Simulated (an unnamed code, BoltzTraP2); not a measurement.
# Carriers in MgTe, part 3 of 3

Wanted: the gap, valleys, effective masses and constant-relaxation-time transport of MgTe.

unnamed code; DFT LDA, scalar-relativistic, plane waves, PAW.

So far, gap on the ground-state mesh (eV): step 2 (a first look on a coarse mesh) 0.756; step 3 (relaxing the structure) 0.766; step 4 (tight relaxation) 0.764; step 8 (curvature at the band edges) 0.764. Also hole density-of-states mass at 300 K (m_e): step 9 (transport from the interpolated bands) 0.897.

## Step 10: The same bands in BoltzTraP2

A public code on the same bands checks the own sums.

This step: DFT LDA, scalar-relativistic, plane waves, PAW; rigid bands, constant relaxation time (BoltzTraP2 26.3.1).

Launch:

```console
$ btp2 -vv -n 2 interpolate -m 5 -e -0.1 -E 0.1 boltztrap.boltztrap
$ btp2 -vv -n 2 integrate interpolation.bt2 300:1000:300
```

Elapsed: 5 s, on 2 threads of Arm Neoverse V1, shared host; peak memory 0.74 GiB.

Resolved: 1.6 or more steps of the interpolation mesh to the thermal or Fermi wavevector, and some 400 points in the thermal shell; interpolated between the rows of .condtens and .halltens to the stated doping; y agrees with x. Transport, by row:

```
T (K)  doping (cm^-3, + holes)  mu - E_VBM (eV)  S x (uV/K)  S z (uV/K)  sigma/tau x (1/(Ω m s))  sigma/tau z (1/(Ω m s))  kappa_e/tau x (W/(m K s))  kappa_e/tau z (W/(m K s))  R_H xyz, B along z (cm³/C)  resolved by the mesh
  300                 -1.00e21            1.475       -22.9       -25.6                  6.76e19                  9.11e19                    4.80e14                    7.88e14                    -0.00607                    no
  300                 -3.00e20            1.105       -30.1       -45.1                  2.37e19                  3.27e19                    1.73e14                    2.42e14                     -0.0207                    no
  300                 -1.00e20           0.9308         -62       -65.6                  8.38e18                  1.16e19                    5.61e13                    8.52e13                     -0.0612                    no
  300                 -3.00e19           0.8349      -126.3      -134.5                  2.53e18                  3.59e18                    1.63e13                    2.23e13                      -0.208                    no
  300                 -1.00e19            0.784      -201.8        -195                  8.46e17                  1.21e18                    5.06e12                    8.17e12                      -0.633                    no
  300                 -1.00e18           0.7134      -392.3      -381.2                  8.35e16                  1.26e17                    4.79e11                    7.35e11                       -6.47                    no
  300                  1.00e18           0.0791       523.4       479.7                  1.56e16                  1.24e17                    1.60e11                    4.19e11                        5.73                   yes
  300                  1.00e19           0.0162       335.7       275.7                  1.56e17                  1.26e18                    1.61e12                    4.60e12                       0.572                   yes
  300                  3.00e19          -0.0188       261.4       175.6                  4.67e17                  3.67e18                    4.85e12                    1.60e13                        0.19                   yes
  300                  1.00e20          -0.0678       203.2        97.5                  1.67e18                  8.94e18                    1.59e13                    5.68e13                      0.0551                    no
  300                  3.00e20          -0.1249       155.3        63.8                  5.94e18                  1.69e19                    4.42e13                    1.17e14                      0.0182                   yes
  300                  1.00e21          -0.2099        84.8        57.5                  2.35e19                  3.26e19                    1.54e14                    2.41e14                     0.00611                   yes
  600                 -1.00e21            1.462       -35.6       -44.1                  6.62e19                  9.87e19                    1.02e15                    1.66e15                    -0.00623                   yes
  600                 -3.00e20            1.098       -62.5       -64.8                  2.35e19                  3.32e19                    3.17e14                    4.52e14                     -0.0206                   yes
  600                 -1.00e20           0.9179      -116.2        -115                  8.20e18                  1.17e19                    1.03e14                    1.46e14                     -0.0619                    no
  600                 -3.00e19           0.8051      -200.3      -199.7                  2.50e18                  3.59e18                    2.92e13                    4.14e13                      -0.207                   yes
  600                 -1.00e19           0.7326      -288.1      -286.7                  8.37e17                  1.20e18                    9.50e12                    1.37e13                      -0.624                   yes
  600                 -1.00e18           0.6062      -482.9        -480                  8.38e16                  1.21e17                    9.64e11                    1.46e12                       -6.26                   yes
  600                  1.00e18           0.2341       697.7       581.6                  1.96e16                  7.14e16                    4.35e11                    9.04e11                        5.78                   yes
  600                  1.00e19           0.1139       506.8         387                  1.96e17                  7.01e17                    3.10e12                    7.47e12                       0.591                   yes
  600                  3.00e19           0.0546       414.8       295.8                  5.95e17                  2.03e18                    9.15e12                    2.23e13                       0.197                   yes
  600                  1.00e20          -0.0152         318       205.3                  2.05e18                  5.97e18                    2.96e13                    7.15e13                      0.0588                   yes
  600                  3.00e20          -0.0891       233.6       143.6                  6.55e18                  1.39e19                    8.59e13                    1.86e14                      0.0195                   yes
  600                  1.00e21          -0.1954       143.6       101.2                  2.40e19                  3.28e19                    3.03e14                    4.52e14                     0.00584                   yes
  900                 -1.00e21            1.444       -54.6       -65.9                  6.57e19                  1.01e20                    1.52e15                    2.50e15                    -0.00624                   yes
  900                 -3.00e20            1.086       -89.9       -92.7                  2.31e19                  3.28e19                    4.50e14                    6.68e14                     -0.0206                   yes
  900                 -1.00e20           0.8946      -157.3      -156.9                  8.06e18                  1.15e19                    1.44e14                    2.10e14                      -0.062                    no
  900                 -3.00e19           0.7595      -248.8        -248                  2.46e18                  3.51e18                    4.23e13                    6.14e13                      -0.207                   yes
  900                 -1.00e19            0.662      -337.8      -336.2                  8.27e17                  1.18e18                    1.55e13                    2.32e13                      -0.617                   yes
  900                 -1.00e18           0.5017        -418      -384.6                  1.20e17                  1.79e17                    1.46e13                    2.56e13                        -3.9                   yes
  900                  1.00e18           0.3978        68.2       145.8                  6.04e16                  1.09e17                    2.63e13                    3.92e13                        -3.1                   yes
  900                  1.00e19           0.2425       546.9       457.9                  2.29e17                  4.86e17                    1.12e13                    1.70e13                       0.502                   yes
  900                  3.00e19           0.1562       474.8       379.3                  6.75e17                  1.41e18                    1.56e13                    2.85e13                       0.186                   yes
  900                  1.00e20           0.0582       375.2       284.4                  2.27e18                  4.45e18                    4.50e13                    8.39e13                      0.0561                   yes
  900                  3.00e20          -0.0391       284.1       207.6                  7.01e18                  1.18e19                    1.34e14                    2.30e14                      0.0185                   yes
  900                  1.00e21          -0.1691       188.4       142.3                  2.47e19                  3.17e19                    4.73e14                    6.43e14                     0.00536                   yes
```

Where its mesh resolves the carriers it lies within 4 µV/K of the own sums, in the mean over directions.

## Step 11: A request that does not fit

In this try the input is made faulty on purpose, to show what that does.

An input tried on the way.

This step: DFT LDA, scalar-relativistic, plane waves, PAW (unnamed code).

File input.yaml:

```yaml
crystal:
  lattice:
    - [4.136788616, 0.0, 0.0]
    - [-2.068394308, 3.5825640315, 0.0]
    - [0.0, 0.0, 6.7423476811]
  atoms:
    - { symbol: Mg, position: [0.0, 0.0, 0.5] }
    - { symbol: Mg, position: [0.0, 0.0, 0.0] }
    - { symbol: Te, position: [0.3333333333, 0.6666666667, 0.25] }
    - { symbol: Te, position: [0.6666666667, 0.3333333333, 0.75] }
kpoints:
  mp_grid: { grid: [10, 10, 4] }
hamiltonian:
  xc: lda
scf:
  occupations: { method: fixed }
output:
  forces: true
  stress: true
  eigenvalues: true
phonons:
  method: dfpt
  electron_phonon_deformation_potentials: {}
```

Launch:

```console
$ dft run input.yaml --threads 2 --pin off --max-ram 5120MiB --backend cpu --events-out ev --progress --plain --runs-dir out
```

Wall time 0.01 s (2 threads); peak memory 0.21 GiB.

The program refused the input before any cycle.

The program's message: “Error: YAML parse error: error: line 23 column 43: missing field `window_half_width`
  --> <input>:23:43
   |
21 | phonons:
22 |   method: dfpt
23 |   electron_phonon_deformation_potentials: {}
   | …”

The fault put into the input: the export lacks its energy window, which has no default.

## Step 12: Another input tried

input.yaml: that of step 11 with these lines changed.

```diff
@@ -22,2 +22,3 @@
   method: dfpt
-  electron_phonon_deformation_potentials: {}
+  qpoints: [[0, 0, 0]]
+  electron_phonon_deformation_potentials: { window_half_width: 1.0 }
```

Elapsed: 0.01 s, on 2 threads; peak memory 0.21 GiB.

The input was rejected at the start.

The program's message: “Error: phonons.electron_phonon_deformation_potentials: without scf.occupations: <smearing|tetrahedron|explicit> — under fixed occupations the pass over k and k+q converges the filled bands alone, so t …”

The fault put into the input: the export needs empty bands converged at k and k + q, which fixed occupations do not give.

## Step 13: Results

| Property | Result |
| --- | --- |
| gap | 0.764 eV, indirect |
| valence-band maximum | Γ |
| conduction-band minimum | K |
| electron masses (mₑ) | 0.224, 0.317, 0.317 |
| electron valleys | 2 |
| hole masses (mₑ) | 0.102, 2.09, 2.09 |
| Seebeck coefficient at 300 K, n-type 1e19 cm⁻³ (x, y, z) | -201, -201, -200 µV/K |
| Seebeck coefficient at 300 K, p-type 1e19 cm⁻³ (x, y, z) | 341, 341, 260 µV/K |

**Reading.** MgTe has an indirect gap of 0.76 eV at this level, from Γ to K, with conductivity masses of 0.28 mₑ (from the curvature) for electrons and 0.28 mₑ for holes. At 1e20 cm⁻³ and 300 K the power factor over τ is larger for holes, by a factor of 2.0; equal relaxation times are assumed, which favours heavy bands. At low doping and high temperature, carriers excited across this gap cut the Seebeck coefficient and raise the Lorenz number. BoltzTraP2 and the finer own interpolation differ by 0 µV/K in the median over 27 shared points, 3 at most. Between 1e17 and 1e18 cm⁻³ the Seebeck coefficient of holes falls by 198 µV/K, the (k/e) ln 10 = 198 µV/K a decade of a non-degenerate gas. Semilocal functionals usually give gaps that are too small, and light masses that are too light along with them. Spin–orbit coupling is left out, which can shift and split bands of the heavier elements. If the crystal is layered, the relaxed spacing and all that follows from it lack the dispersion forces that bind the layers.

[Launcher and loader lines and one remark on files are left out of these logs.]

[Logs are printed without paths, hosts, clocks, repeated set-up lines and the standing remarks that a program may print on its own settings, such as how far it seeks lower states.]

[Hosts, paths, dates, database ids (printed as entryN), source tags and the programs' standing remarks are cut or masked in the printed files.]
